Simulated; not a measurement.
# V_Zn (−1) in a 72-atom cell of ZnS (F-43m), part 2 of 2

Wanted: the geometry of V_Zn at charge −1 in ZnS (F-43m), and the states that it brings. We take a cell of 72 host atoms with 1 Zn taken out.

Plane-wave PAW DFT, PBEsol; relaxation and single points of a defect supercell at fixed charge in a uniform background.

So far: The structure; Relaxation, PBEsol.

### Step 3. Single point on the relaxed structure

Level of this step: plane-wave PAW DFT, PBEsol; single point of a supercell at fixed charge in a uniform background; PAW set soft_1.

The energy is taken again at the zone centre alone, on the same structure.

The sampling is now the zone centre alone.

Input file qm1_M1.kg/input.yaml:

```yaml
crystal:
  checkpoint: "../qm1_M1.relax.run"
  host: checkpoint
total_charge: -1
basis:
  ecutwfc: 420
  xc_grid: 2
hamiltonian:
  xc: pbesol
  pseudopotentials: { kind: paw, paw: { folder: soft_1 }, xc_functional: pbe }
kpoints:
  mp_grid: { grid: [1, 1, 1] }
magnetization:
  spin_polarized: true
  initial_magnetization: 1
  spin_locking: { lock_magnetization: hard }
scf:
  occupations: { method: fixed }
  max_iter: 80
output:
  forces: true
  charged_corrections:
    epsilon: 6.08
    static_epsilon: 8.98
    defect_position: [0.333333, 0.666667, 0.5]
  eigenvalues: true
checkpoint:
  read: "../qm1_M1.relax.run"
  write: "../qm1_M1.kg.run"
  compress: false
  write_wavefunctions: false
  write_every: 100000
```

Command:

```
$ dft run input.yaml --threads 32 --pin off --max-ram 84787MiB --backend cuda --events-out ev --progress --plain --runs-dir out --max-vram 78GiB
```

Numbers of over 12 decimals in the logs are rounded to 6 here.

Log:

```text
[... repeated set-up lines and file paths are left out, and long positions are rounded to six places ...]
crystal.checkpoint: the structure is that of <dir>, a `relax` run, at its step 8: its result, under pbesol at a charge of -1 e; 71 atoms read, 0 with a starting moment; crystal.structure_sha256 for this input is
Engine: dft, aarch64-unknown-linux-gnu
Pseudopotentials: kind: paw
Pseudopotential: Zn, paw, valence charge 12, recommended cutoff 420 eV (normal), soft_1/Zn.paw
Pseudopotential: S, paw, valence charge 6, recommended cutoff 420 eV (normal), soft_1/S.paw
Functional definition: PBEsol
  exchange = pbesol_x
  correlation = pbesol_c
[...]
Crystal: 71 atoms, lattice volume = 1383.088 Å³
Basis set: ecut = 420 eV, 26995 PW (Γ), exchange–correlation on 160×160×216 points (8 copies of the dense FFT grid, shifted against one another)
Bands: 390, of which v1, the nominal top of the filled ones, is band 319 counted from 1 (318 counted from 0)
Symmetry: 1 space group operations
Space group: P1 (ITA 1), of the structure as read, at distance tolerance 1.1e-4 Å
Magnetic group: BNS 1.1 (UNI 1), of the structure as read, at distance tolerance 1.1e-4 Å
k-points: 1
Non-local potential: Zn, projectors of the file, l = 0: 2, l = 1: 2, l = 2: 3, l = 3: 1
Non-local potential: S, projectors of the file, l = 0: 2, l = 1: 2, l = 2: 1
PAW form: soft (Blöchl's): semilocal exchange-correlation on the pseudo side does not see the compensation charge
PAW frozen core: Zn, regenerated for the run's functional, and the local potential with it (the file was generated under x = pbe(κ = 0.804, μ = 0.219515), c = pbe(β = 0.066725))
PAW frozen core: S, regenerated for the run's functional, and the local potential with it (the file was generated under x = pbe(κ = 0.804, μ = 0.219515), c = pbe(β = 0.066725))
PAW one-centre angular grid: Zn, 590 points (default); XC on 64 Gauss nodes
PAW one-centre angular grid: S, 110 points (default); XC on 64 Gauss nodes
Initial density: read from a saved state, or passed on in memory by an earlier SCF of this step, an earlier step, the calling program or the single point that the run made first
Starting moments: Σ|m| = 1 μB on 71 of 71 sites; this step starts from the density that it was given
Initial wavefunctions: pseudopotential atomic-orbital guess — the wavefunctions supplied were not used: wavefunction packing (Γ-real/complex/spinor) differs
[...]
Functional: x = pbesol(κ = 0.804, μ = 0.123457), c = pbesol(β = 0.046)
iter 1 solved again at ethr=8.71e-5 eV; its pass at ethr=3.10e-3 eV (dr2=5.55e-1 eV) is discarded
SCF iter   1: F=—  HF=-146732.488997 eV  |Δ(HF+E_count)|=         —  Δρ=3.78e-3 (↑1.16e-3 ↓3.78e-3)  dr2=5.44e-1  dr2_m=4.57e-2  M=1.000 μB ∫|m|=1.103 μB  Hψ=4532
preconditioner: auto → Resta (q_TF=auto, 2.398 Å⁻¹)  ε∞=6.6  [insulator: Δε(μ)=0.023 eV  Ē_g=10.693 eV  n_scr=334 (ndim 8)  ℏωp=25.2 eV  f_vac=0.016  ε∞_Penn≈6.6]
spin=Collinear: Resta preconditioning applied to the charge; magnetization (m = ρ↑ − ρ↓) channel mixes plain (no charge-response kernel on spin).
SCF iter   2: F=—  HF=-146732.461905 eV  |Δ(HF+E_count)|=   2.71e-2  Δρ=1.67e-3 (↑8.65e-4 ↓1.67e-3)  dr2=1.00e-1  dr2_m=4.85e-3  M=1.000 μB ∫|m|=1.087 μB  Hψ=953
[...]
SCF iter  31: F=—  HF=-146732.446501 eV  |Δ(HF+E_count)|=   1.64e-3  Δρ=3.28e-3 (↑3.93e-6 ↓3.28e-3)  dr2=3.05e-1  dr2_m=3.41e-2  M=1.000 μB ∫|m|=1.100 μB  Hψ=4704
Mixer restart at iter 31: flushing history
iteration 31: the SCF's residuals had fallen too slowly under its mixing. It goes on by minimising its free energy, and can end on another state than longer mixing would; [...]
SCF iter  32: F=—  HF=-146732.658398 eV  |Δ(HF+E_count)|=   2.12e-1  Δρ=5.51e-3 (↑8.66e-4 ↓5.51e-3)  dr2=1.49e0  dr2_m=7.34e-2  M=1.000 μB ∫|m|=1.107 μB  Hψ=8709
[...]
SCF iter  41: F=—  HF=-146732.454174 eV  |Δ(HF+E_count)|=   1.48e-5  Δρ=3.67e-3 (↑1.79e-7 ↓3.67e-3)  dr2=3.82e-1  dr2_m=4.28e-2  M=1.000 μB ∫|m|=1.101 μB  Hψ=1568
Mixer restart at iter 41: flushing history
SCF iter  42: F=—  HF=-146732.453105 eV  |Δ(HF+E_count)|=   1.07e-3  Δρ=3.67e-3 (↑2.34e-7 ↓3.67e-3)  dr2=3.82e-1  dr2_m=4.28e-2  M=1.000 μB ∫|m|=1.101 μB  Hψ=780
SCF iter  43: F=—  HF=-146732.453587 eV  |Δ(HF+E_count)|=   4.82e-4  Δρ=3.66e-3 (↑1.69e-6 ↓3.66e-3)  dr2=3.79e-1  dr2_m=4.25e-2  M=1.000 μB ∫|m|=1.101 μB  Hψ=654
SCF iter  44: F=—  HF=-146732.463033 eV  |Δ(HF+E_count)|=   9.45e-3  Δρ=2.40e-3 (↑2.39e-4 ↓2.40e-3)  dr2=1.97e-1  dr2_m=1.66e-2  M=1.000 μB ∫|m|=1.098 μB  Hψ=2200
SCF iter  45: F=—  HF=-146732.450182 eV  |Δ(HF+E_count)|=   1.29e-2  Δρ=1.12e-3 (↑1.21e-4 ↓1.12e-3)  dr2=3.94e-2  dr2_m=3.57e-3  M=1.000 μB ∫|m|=1.102 μB  Hψ=1866
SCF iter  46: F=—  HF=-146732.447694 eV  |Δ(HF+E_count)|=   2.49e-3  Δρ=8.35e-4 (↑7.16e-5 ↓8.35e-4)  dr2=2.14e-2  dr2_m=2.05e-3  M=1.000 μB ∫|m|=1.104 μB  Hψ=1546
[...]
SCF iter  78: F=—  HF=-146732.446670 eV  |Δ(HF+E_count)|=   4.48e-4  Δρ=6.92e-4 (↑1.26e-5 ↓6.92e-4)  dr2=1.43e-2  dr2_m=1.51e-3  M=1.000 μB ∫|m|=1.108 μB  Hψ=2872
SCF iter  79: F=—  HF=-146732.446613 eV  |Δ(HF+E_count)|=   5.64e-5  Δρ=4.86e-4 (↑6.46e-6 ↓4.86e-4)  dr2=7.19e-3  dr2_m=7.45e-4  M=1.000 μB ∫|m|=1.108 μB  Hψ=1809
SCF iter  80: F=—  HF=-146732.446570 eV  |Δ(HF+E_count)|=   4.38e-5  Δρ=4.94e-4 (↑4.87e-6 ↓4.94e-4)  dr2=7.45e-3  dr2_m=7.71e-4  M=1.000 μB ∫|m|=1.108 μB  Hψ=2480
Error: did not converge after 80 iterations: dr2 = 7.45e-3 (threshold 1.00e-7), under the density mixer `msr1`, which `scf.mixing.algorithm: auto` chose by the deck's other keys (type `scf.mixing.algorithm: msr1` to keep it); [...]
```

It took 22 s on 1 × NVIDIA GB200 with 32 threads of Arm Neoverse V2, shared host; peak memory 1.4 GiB.

Residual by cycle:

cycle, log10 residual and a bar from the least value:
```
        1       -0.3 ##############################
        8       -0.9 ######################
       15       -1.8 #########
       23       -2.2 ###
       30       -2.5 
       37       -0.4 ############################
       44       -0.7 ########################
       51       -0.5 ###########################
       58       -2.4 
       66       -2.3 ##
       73       -2.3 ##
       80       -2.1 #####
```

The run stopped without converging, so none of its numbers is a property of the system.

After 80 cycles the residual stands at 0.0075, against 0.38 at cycle 41 and a least value of 0.0034. The cap of 80 cycles in the input ended the loop.

The program's message: “Error: did not converge after 80 iterations: dr2 = 7.45e-3 (threshold 1.00e-7), under the density mixer `msr1`, which `scf.mixing.algorithm: auto` chose by the deck's other keys (type `scf.mixing.algo …”

### Step 4. A series in k-points

qm1_M1.kg_smeared/input.yaml, as its differences from qm1_M1.kg/input.yaml of step 3:

```diff
@@ -17,3 +17,3 @@
 scf:
-  occupations: { method: fixed }
+  occupations: { method: fermi_dirac, width: 0.01 }
   max_iter: 80
@@ -28,3 +28,3 @@
   read: "../qm1_M1.relax.run"
-  write: "../qm1_M1.kg.run"
+  write: "../qm1_M1.kg_smeared.run"
   compress: false
```

Single points on the same structure, on 1 × NVIDIA GB200 with 32 threads of Arm Neoverse V2, shared host:

| setting | threads | energy less the last (eV) | largest force (eV/Å) | SCF cycles | time | peak memory (GiB) |
| --- | --- | --- | --- | --- | --- | --- |
| 1x1x1 Gamma-centred | 32 | 4.5397 | 0.140 | 15 | 3.3 s | 1.5 |
| 1x1x1 shifted 0.25 0.25 0.25 | 32 | 1.3681 | 0.007 | 2 | 2.6 s | 1.8 |
| 2x2x2 Gamma-centred | 32 | 0.0613 | 0.111 | 12 | 6.5 s | 1.4 |
| 2x2x2 shifted 0.5 0.5 0.5 | 32 | -0.0092 | 0.098 | 16 | 6.6 s | 1.6 |
| 3x3x3 Gamma-centred | 32 | -0.0082 | 0.104 | 11 | 14 s | 2.0 |
| 4x4x4 shifted 0.5 0.5 0.5 | 32 | 0.0000 | 0.111 | 11 | 28 s | 2.4 |

### Step 5. Results

```
charge                                                                 : −1
total moment                                                           : 1.00 μB, locked in the input
energy gained in the first finished relaxation of this state as set up : 0.64 eV, from the randomly displaced start
largest displacement from the ideal sites                              : 0.15 Å
atoms nearest to the centre                                            : S 2.17, S 2.19, S 2.27, S 2.28, Zn 3.69, Zn 3.70, Zn 3.71, Zn 3.71, Zn 3.71, Zn 3.72, Zn 3.72, Zn 3.73, Zn 3.73, Zn 3.74 Å
```

What this shows: At charge −1 the cell relaxes by 0.64 eV from its start (a figure that depends in part on that start) in its first finished relaxation; after the last one (PBEsol) atoms stand up to 0.15 Å from the ideal sites. The energy fell by 0.645 eV from the randomly displaced start; against the sites as typed, S12 ends farthest off, by 0.15 Å, once the mean shift is taken out. The character of the states at the filling edge was not obtained, because no run with that analysis finished for this charge. Keep in mind: one k-point off the zone centre stands for the whole zone; PBEsol makes the gap too small and tends to spread out bound carriers.

[Logs are printed without paths, hosts, clocks, repeated set-up lines and the standing remarks that a program may print on its own settings, such as how far it seeks lower states.]

[Hosts, paths, dates, database ids (printed as entryN), source tags and the programs' standing remarks are cut or masked in the printed files.]

[A defect's name tells the site on which it was built; relaxed atoms can leave that site.]

[For some hosts the program warned that the k-mesh of the response run may be too coarse for force constants and the static dielectric constant; such warnings are not shown here.]
